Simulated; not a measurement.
# AlN (F-43m): Al_i (4-fold void), q = +2

Wanted: the geometry of Al_i (4-fold void) at charge +2 in AlN (F-43m), and the states that it brings. We take a cell of 54 host atoms with 1 Al put in.

Calculated with an electronic-structure code; plane-wave PAW DFT, r2SCAN and PBEsol; relaxation and single points of a defect supercell at fixed charge in a uniform background.

Most raw output is cut from this account.

## (1) The structure

The cell holds 55 atoms: 28 Al and 27 N. Cell: a = 9.269 Å, b = 9.269 Å, c = 9.269 Å, α = 60.0°, β = 60.0°, γ = 60.0°. It derives from AlN (space group F-43m). Nearest the centre at fractional (0.250, 0.917, 0.250): Al55 at 0.00 Å, Al21 at 1.89 Å, Al19 at 1.89 Å, Al3 at 1.89 Å, Al33 at 1.89 Å, N20 at 2.18 Å, N4 at 2.18 Å, N2 at 2.18 Å. The cell carries charge +2.

As a file:

```xyz
55
Lattice="0.0000 6.5542 6.5542 6.5542 0.0000 6.5542 6.5542 6.5542 0.0000" Properties=species:S:1:pos:R:3 pbc="T T T"
Al    0.0000    0.0000    0.0000
N     1.0924    1.0924    1.0924
Al    2.1847    2.1847    0.0000
N     3.2771    3.2771    1.0924
Al    4.3695    4.3695    0.0000
N     5.4618    5.4618    1.0924
Al    2.1847    0.0000    2.1847
N     3.2771    1.0924    3.2771
Al    4.3695    2.1847    2.1847
N     5.4618    3.2771    3.2771
Al    6.5542    4.3695    2.1847
N     7.6466    5.4618    3.2771
Al    4.3695    0.0000    4.3695
N     5.4618    1.0924    5.4618
Al    6.5542    2.1847    4.3695
N     7.6466    3.2771    5.4618
Al    8.7389    4.3695    4.3695
N     9.8313    5.4618    5.4618
Al    0.0000    2.1847    2.1847
N     1.0924    3.2771    3.2771
Al    2.1847    4.3695    2.1847
N     3.2771    5.4618    3.2771
Al    4.3695    6.5542    2.1847
N     5.4618    7.6466    3.2771
Al    2.1847    2.1847    4.3695
N     3.2771    3.2771    5.4618
Al    4.3695    4.3695    4.3695
N     5.4618    5.4618    5.4618
Al    6.5542    6.5542    4.3695
N     7.6466    7.6466    5.4618
Al    4.3695    2.1847    6.5542
N     5.4618    3.2771    7.6466
Al    6.5542    4.3695    6.5542
N     7.6466    5.4618    7.6466
Al    8.7389    6.5542    6.5542
N     9.8313    7.6466    7.6466
Al    0.0000    4.3695    4.3695
N     1.0924    5.4618    5.4618
Al    2.1847    6.5542    4.3695
N     3.2771    7.6466    5.4618
Al    4.3695    8.7389    4.3695
N     5.4618    9.8313    5.4618
Al    2.1847    4.3695    6.5542
N     3.2771    5.4618    7.6466
Al    4.3695    6.5542    6.5542
N     5.4618    7.6466    7.6466
Al    6.5542    8.7389    6.5542
N     7.6466    9.8313    7.6466
Al    4.3695    4.3695    8.7389
N     5.4618    5.4618    9.8313
Al    6.5542    6.5542    8.7389
N     7.6466    7.6466    9.8313
Al    8.7389    8.7389    8.7389
N     9.8313    9.8313    9.8313
Al    7.6466    3.2771    7.6466
```

Screening for the image-charge correction: ε∞ = 4.64, ε0 = 8.51, computed on the host (DFPT, PBEsol, on the r2SCAN cell), and a cell off the functional's own equilibrium shifts the ionic part.

The cell's shortest repeat is 9.3 Å.

The run is spin-polarised, with the moment locked to 1 μB.

## (2) Relaxation, r2SCAN

Random displacements of about 0.05 Å break the site symmetry at the start, so that the relaxation can reach a distorted minimum if there is one. Forces are taken at one point at (¼, ¼, ¼). The cell holds 2 electrons fewer than the neutral one, with a uniform background that keeps it neutral on the whole. The electron count is odd, so at least one spin is unpaired; this run locks the moment at 1 μB.

Input file qp2_M1.relax/input.yaml:

```yaml
crystal:
  lattice:
    - [0.0, 2.18472995, 2.18472995]
    - [2.18472995, 0.0, 2.18472995]
    - [2.18472995, 2.18472995, 0.0]
  atoms:
    - { symbol: Al, position: [0.0, 0.0, 0.0] }
    - { symbol: "N", position: [0.25, 0.25, 0.25] }
  supercell: [3, 3, 3]
  defects: [{ interstitial: { symbol: Al, position: [0.25, 0.916667, 0.25] } }]
total_charge: 2
basis:
  ecutwfc: 500
  xc_grid: 2
hamiltonian:
  xc: r2scan
  pseudopotentials: { kind: paw, paw: { folder: soft_1 } }
kpoints:
  mp_grid: { grid: [1, 1, 1], shift: [0.25, 0.25, 0.25] }
magnetization:
  spin_polarized: true
  initial_magnetization: 1
  spin_locking: { lock_magnetization: hard }
scf:
  occupations: { method: fixed }
  max_iter: 100
output:
  forces: true
  charged_corrections: { epsilon: 4.64, static_epsilon: 8.51 }
relax:
  f_tol: 0.02
  max_steps: 80
  random_displacement: { amplitude: 0.05, seed: 7516 }
checkpoint:
  write: "../qp2_M1.relax.run"
  compress: false
  write_wavefunctions: true
  write_every: 100000
```

Run with:

```console
$ dft run input.yaml --threads 4 --pin off --max-ram 7536MiB --backend cpu --events-out ev --progress --plain --runs-dir out
```

It took 4.1 min on 4 threads of Arm Neoverse V2, shared host; peak memory 1.8 GiB; 16 min of CPU time.

Step by step:

```csv
step,energy less that of the first step (eV),largest force component (eV/Å)
1,0.0000,9.2125
2,-7.6031,3.1941
3,-9.0584,1.5520
4,-9.3272,0.8967
5,-9.7349,0.7924
6,-9.8945,0.3876
7,-9.9308,0.3427
8,-9.9312,0.6813
9,-10.0101,0.5000
10,-10.0913,0.3823
11,-10.1322,0.5928
12,-9.9329,1.1889
13,-10.2006,0.1370
14,-10.1953,0.2041
15,-10.2053,0.1036
16,-10.2072,0.0484
17,-10.2075,0.0099
18,-10.2075,0.0099
```

Relaxation steps 12, 14 were tried and not accepted.

The atoms that moved most (Å, from the sites as typed, ahead of the random displacement):

| atom | dx | dy | dz | length |
| --- | --- | --- | --- | --- |
| Al19 | -0.556 | -0.555 | -0.318 | 0.848 |
| Al55 | -0.084 | -0.084 | 0.450 | 0.465 |
| Al21 | 0.255 | 0.254 | 0.166 | 0.397 |
| N20 | 0.179 | 0.179 | 0.041 | 0.256 |
| N22 | 0.124 | 0.124 | 0.148 | 0.230 |
| Al33 | -0.031 | 0.089 | -0.169 | 0.194 |
| Al3 | 0.089 | -0.031 | -0.169 | 0.194 |
| N32 | 0.162 | 0.024 | 0.003 | 0.163 |

The largest force component ends at 0.0099 eV/Å, within the tolerance of 0.02 eV/Å. The energy fell by 10.21 eV, counted from the randomly displaced start.

Neighbours of Al55 at the end:

```csv
atom,distance (Å)
N20,1.815
N32,1.992
N2,1.993
N34,2.177
N4,2.178
Al21,2.180
Al19,2.235
Al33,2.368
Al3,2.369
```

## (3) Levels and charges at this geometry

Defect states can disperse in a cell of this size, so the energy is taken again at a 2×2×2 shifted mesh, on the relaxed structure. This run also reports how far each state near the gap is spread, and the spin density at the nuclei.

The sampling is now a 2×2×2 shifted mesh.

Input file qp2_M1.point/input.yaml:

```yaml
crystal:
  checkpoint: "../qp2_M1.relax.run"
  host: checkpoint
total_charge: 2
basis:
  ecutwfc: 500
  xc_grid: 2
hamiltonian:
  xc: r2scan
  pseudopotentials: { kind: paw, paw: { folder: soft_1 } }
kpoints:
  mp_grid: { grid: [2, 2, 2], shift: [0.5, 0.5, 0.5] }
magnetization:
  spin_polarized: true
  initial_magnetization: 1
  spin_locking: { lock_magnetization: hard }
scf:
  occupations: { method: fermi_dirac, width: 0.01 }
  max_iter: 100
output:
  forces: true
  eigenvalues: true
  charged_corrections:
    epsilon: 4.64
    static_epsilon: 8.51
    defect_position: [0.25, 0.916667, 0.25]
  eigenstates: { localisation: true }
  populations: true
  efg: {}
checkpoint:
  read: "../qp2_M1.relax.run"
  write: "../qp2_M1.point.run"
  compress: false
  write_wavefunctions: false
  write_every: 100000
```

Elapsed: 90 s, on 4 threads; peak memory 2.9 GiB; 5.8 min of CPU time.

Under r2SCAN at a 2×2×2 shifted mesh the largest force component on this structure is 0.11 eV/Å, so it isn't at rest in these settings.

States next to the filling edge at the first k-point, on the run's own zero (eigenstates.tsv). The participation number counts the atoms that a state is spread over, of 55; bands count from 0.

```csv
spin,band,energy (eV),occupation,participation,largest share on,share
down,102,6.636,1.00,27.2,N8,0.06
down,103,6.676,1.00,27.3,N30,0.07
down,104,6.690,1.00,23.4,N20,0.10
down,105,6.705,1.00,28.0,N46,0.08
down,106,6.920,1.00,23.5,N48,0.10
down,107,6.951,1.00,24.2,N48,0.10
down,108,11.463,0.00,19.9,Al19,0.16
down,109,11.826,0.00,38.4,Al55,0.07
down,110,12.058,0.00,46.8,Al33,0.04
down,111,12.072,0.00,46.5,Al3,0.04
down,112,12.433,0.00,35.2,Al19,0.09
up,103,6.664,1.00,27.5,N30,0.06
up,104,6.678,1.00,21.4,N20,0.12
up,105,6.690,1.00,29.6,N46,0.08
up,106,6.904,1.00,24.2,N48,0.09
up,107,6.940,1.00,23.7,N48,0.10
up,108,9.804,1.00,9.6,Al19,0.26
up,109,11.789,0.00,35.1,Al55,0.09
up,110,12.011,0.00,45.1,Al33,0.04
up,111,12.047,0.00,46.7,Al3,0.04
up,112,12.221,0.00,45.0,Al21,0.05
up,113,12.668,0.00,50.8,Al55,0.03
```

Under r2SCAN at the first k-point of a 2×2×2 shifted mesh, the highest filled state is spin up, spread over 10 of 55 atoms, and the lowest empty one, 1.66 eV above it, is spin down, spread over 20 of 55 atoms.

Valence electrons by atom (Löwdin), nearest atoms first, with the excess over far atoms of the same element, which can also hold differences between inequivalent host sites (the log counts sites from 0):

| atom | distance from the centre (Å) | electrons | excess |
| --- | --- | --- | --- |
| Al55 | 0.47 | 1.894 | 0.034 |
| N32 | 2.02 | 5.982 | -0.048 |
| N2 | 2.02 | 5.982 | -0.048 |
| N34 | 2.05 | 5.976 | -0.055 |
| N4 | 2.05 | 5.976 | -0.055 |
| Al33 | 2.06 | 1.874 | 0.014 |
| Al3 | 2.06 | 1.874 | 0.014 |
| N16 | 2.20 | 5.998 | -0.032 |

The largest moments in the atoms' spheres: Al19 0.04, N36 0.04, N6 0.04, N24 0.03, N14 0.03, N32 0.03 μB.

Isotropic hyperfine couplings from the contact spin densities (Fermi contact term with core polarisation, no dipolar part), the largest:

```csv
atom,isotope,distance from the centre (Å),contact spin density (e/Å³),A (MHz)
Al19,27Al,2.46,2.66,459.6
N36,14N,4.82,0.503,24.1
N6,14N,4.82,0.503,24.1
N24,14N,3.93,0.361,17.3
N32,14N,2.02,0.360,17.2
N2,14N,2.02,0.360,17.2
N14,14N,3.85,0.313,15.0
Al35,27Al,3.61,0.0846,14.6
Al5,27Al,3.61,0.0846,14.6
Al55,27Al,0.47,0.0683,11.8
```

## (4) Single point on the relaxed structure, PBEsol

PBEsol on the same structure is run to see how far the result rests on the functional, though not on the errors that semilocal functionals share.

Input file qp2_M1.pbesol/input.yaml:

```yaml
crystal:
  checkpoint: "../qp2_M1.relax.run"
  host: checkpoint
total_charge: 2
basis:
  ecutwfc: 420
  xc_grid: 2
hamiltonian:
  xc: pbesol
  pseudopotentials: { kind: paw, paw: { folder: soft_1 }, xc_functional: pbe }
kpoints:
  mp_grid: { grid: [2, 2, 2], shift: [0.5, 0.5, 0.5] }
magnetization:
  spin_polarized: true
  initial_magnetization: 1
  spin_locking: { lock_magnetization: hard }
scf:
  occupations: { method: fermi_dirac, width: 0.01 }
  max_iter: 100
output:
  forces: true
  eigenvalues: true
  charged_corrections:
    epsilon: 4.64
    static_epsilon: 8.51
    defect_position: [0.25, 0.916667, 0.25]
checkpoint:
  write: "../qp2_M1.pbesol.run"
  compress: false
  write_wavefunctions: false
  write_every: 100000
```

The job ended after 44 s (4 threads; peak memory 2.1 GiB).

Under PBEsol at a 2×2×2 shifted mesh the largest force component on this structure is 0.27 eV/Å, so it isn't at rest in these settings. Filled and empty levels lie 0.58 eV apart.

The atoms' spheres hold 0.27 of the 1 μB, none over 0.04 μB.

From the caveats of place-levels on the r2SCAN run of this state at a 2×2×2 shifted mesh, each cut to its opening words:

- charge +2 (1 μB): it parts from the run at its places by a charge that spreads by about 2.8 Å along one vector (1.3 Å or more is wide), by its potential at epsilon 4.64, taken [...]
- charge +2 (1 μB): its alignment with the host at atomic sites is doubtful: the mean over the far sites moves by -0.0689 eV from their farther parts to their nearer, more than [...]
- charge +2 (1 μB): its sublattices stand up to 0.0058 Å off the host's, which by the two runs' forces adds about +0.02 eV to its energy against the host's, and moves the band [...]
- charge +2 (1 μB): flagged: stability check not made

## (5) Summary of results

```yaml
charge: +2
total_moment: 1.00 μB, locked in the input
energy_gained_in_the_first_finished_relaxation_of_this_state_as_set_up: 10.21 eV, from the start as set up
largest_displacement_from_the_places_given_at_the_start_r2scan: 0.85 Å
neighbours_of_al55_r2scan: N 1.81, N 1.99, N 1.99, N 2.18, N 2.18, Al 2.18, Al 2.24 Å
highest_filled_state_at_the_first_k_point: spin up, spread over 10 of 55 atoms
lowest_empty_state_at_the_first_k_point: 1.66 eV above it, spin down, spread over 20 of 55 atoms
```

**Reading.** At charge +2 the cell relaxes by 10.21 eV from its start (a figure that depends in part on that start) in its first finished relaxation; after the last one (r2SCAN) atoms stand up to 0.85 Å from the places given at the start; at the first k-point the highest filled state is spread over 10 of 55 atoms and the lowest empty one lies 1.66 eV above it. place-levels (r2SCAN) holds charge +2 at 1 μB, and puts (+3/+2) at 2.69 eV and (+2/+1) at 4.35 eV (no change of the lowest state) above the valence top, with a gap of 3.92 eV. The energy fell by 10.208 eV from the randomly displaced start; against the sites as typed, Al19 ends farthest off, by 0.85 Å. Under r2SCAN at a 2×2×2 shifted mesh the largest force component on this structure is 0.11 eV/Å, so it isn't at rest in these settings. Against a neutral run at the same places, place-levels reads the difference in charge as wide (2.80 Å where it is widest against the cell, wide from 1.31 Å); the carrier so read can be that of either run. Under r2SCAN the spin or a carrier reads as spread out; as far as it is, those hyperfine couplings shrink as the cell grows and aren't those of a centre alone. What this leaves open: r2SCAN makes the gap too small and tends to spread out bound carriers; force components of up to 0.11 eV/Å remain in a run at the final settings.

[Logs are printed without paths, hosts, clocks, repeated set-up lines and the standing remarks that a program may print on its own settings, such as how far it seeks lower states.]

[Hosts, paths, dates, database ids (printed as entryN), source tags and the programs' standing remarks are cut or masked in the printed files.]

[A defect's name tells the site on which it was built; relaxed atoms can leave that site.]

[For some hosts the program warned that the k-mesh of the response run may be too coarse for force constants and the static dielectric constant; such warnings are not shown here.]
